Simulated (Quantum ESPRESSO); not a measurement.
Entries from a set of simulations; values are calculated unless marked as measured.

## λ and ρ(T) of AlRu (Pm-3m) from pw.x, ph.x and EPW

It takes space group Pm-3m (No. 221, cubic). Conventional cell: a = 2.953 Å, b = 2.953 Å, c = 2.953 Å, α = 90.00°, β = 90.00°, γ = 90.00°. Nearest to Al lie 8 Ru at 2.56 Å. Nearest to Ru lie 8 Al at 2.56 Å. Farther neighbours are not listed.

```
CELL_PARAMETERS angstrom
2.95340 0.00000 0.00000
0.00000 2.95340 0.00000
0.00000 0.00000 2.95340
ATOMIC_POSITIONS crystal
Al 0.00000 0.00000 0.00000
Ru 0.50000 0.50000 0.50000
```

* method: DFT LDA, scalar-relativistic, plane waves, PseudoDojo 0.4.1 norm-conserving pseudopotentials
* program: Quantum ESPRESSO 7.5
* settings of one run: cutoff 1197.3 eV, cold occupations, smearing width 0.2721 eV, n Wannier 13, projections Al: s;p, Ru: s;p;d, frozen window top 2.5 eV over the Fermi level, coarse k mesh 8×8×8, 4×4×4 q-mesh, 8×8×8 k-mesh, fine q mesh 13×13×13, fine mesh 26×26×26, delta width 0 eV; 0 is adaptive, window 0.32 eV, temperatures (150, 200, 273, 300, 400, 500) K
* cost: 10 runs, 53 min in all on 8 MPI ranks of Arm Neoverse V2, shared host (the runs of this entry)
* notes: The last refinement of the mesh moved the resistivity by 23 %, so it is not converged, and no rank of the meshes against a measured value means much. Between 150 and 500 K the resistivity rises by a factor of 2.75, against 3.33 for a straight line through the origin; phonon scattering should fall faster than that line on cooling, so the temperature dependence is not converged. The q mesh of ph.x (4×4×4), the k mesh and smearing of the ground state (8×8×8) and EPW’s coarse k mesh (8×8×8) were not varied. Only scattering by harmonic phonons counts; impurities, grain boundaries and thermal expansion are left out, and μ* is typed.
* Wannier functions, band error: 13 functions; 2 meV r.m.s.
* coupling constant λ, fine k 16×16×16, q 8×8×8, width 0.15 eV, window 0.61 eV: 0.499
* ħω_log: 16.8 meV
* Tc at μ* = 0.13, Allen–Dynes: 1.4 K
* resistivity at 300 K, 20×20×20: 7.00 μΩ cm
* resistivity at 300 K, 26×26×26: 8.60 μΩ cm

[The logs of pw.x and epw.x are selected lines.]

[Logs are printed without paths, hosts, clocks, repeated set-up lines and the standing remarks that a program may print on its own settings, such as how far it seeks lower states.]

[Hosts, paths, dates, database ids (printed as entryN), source tags and the programs' standing remarks are cut or masked in the printed files.]
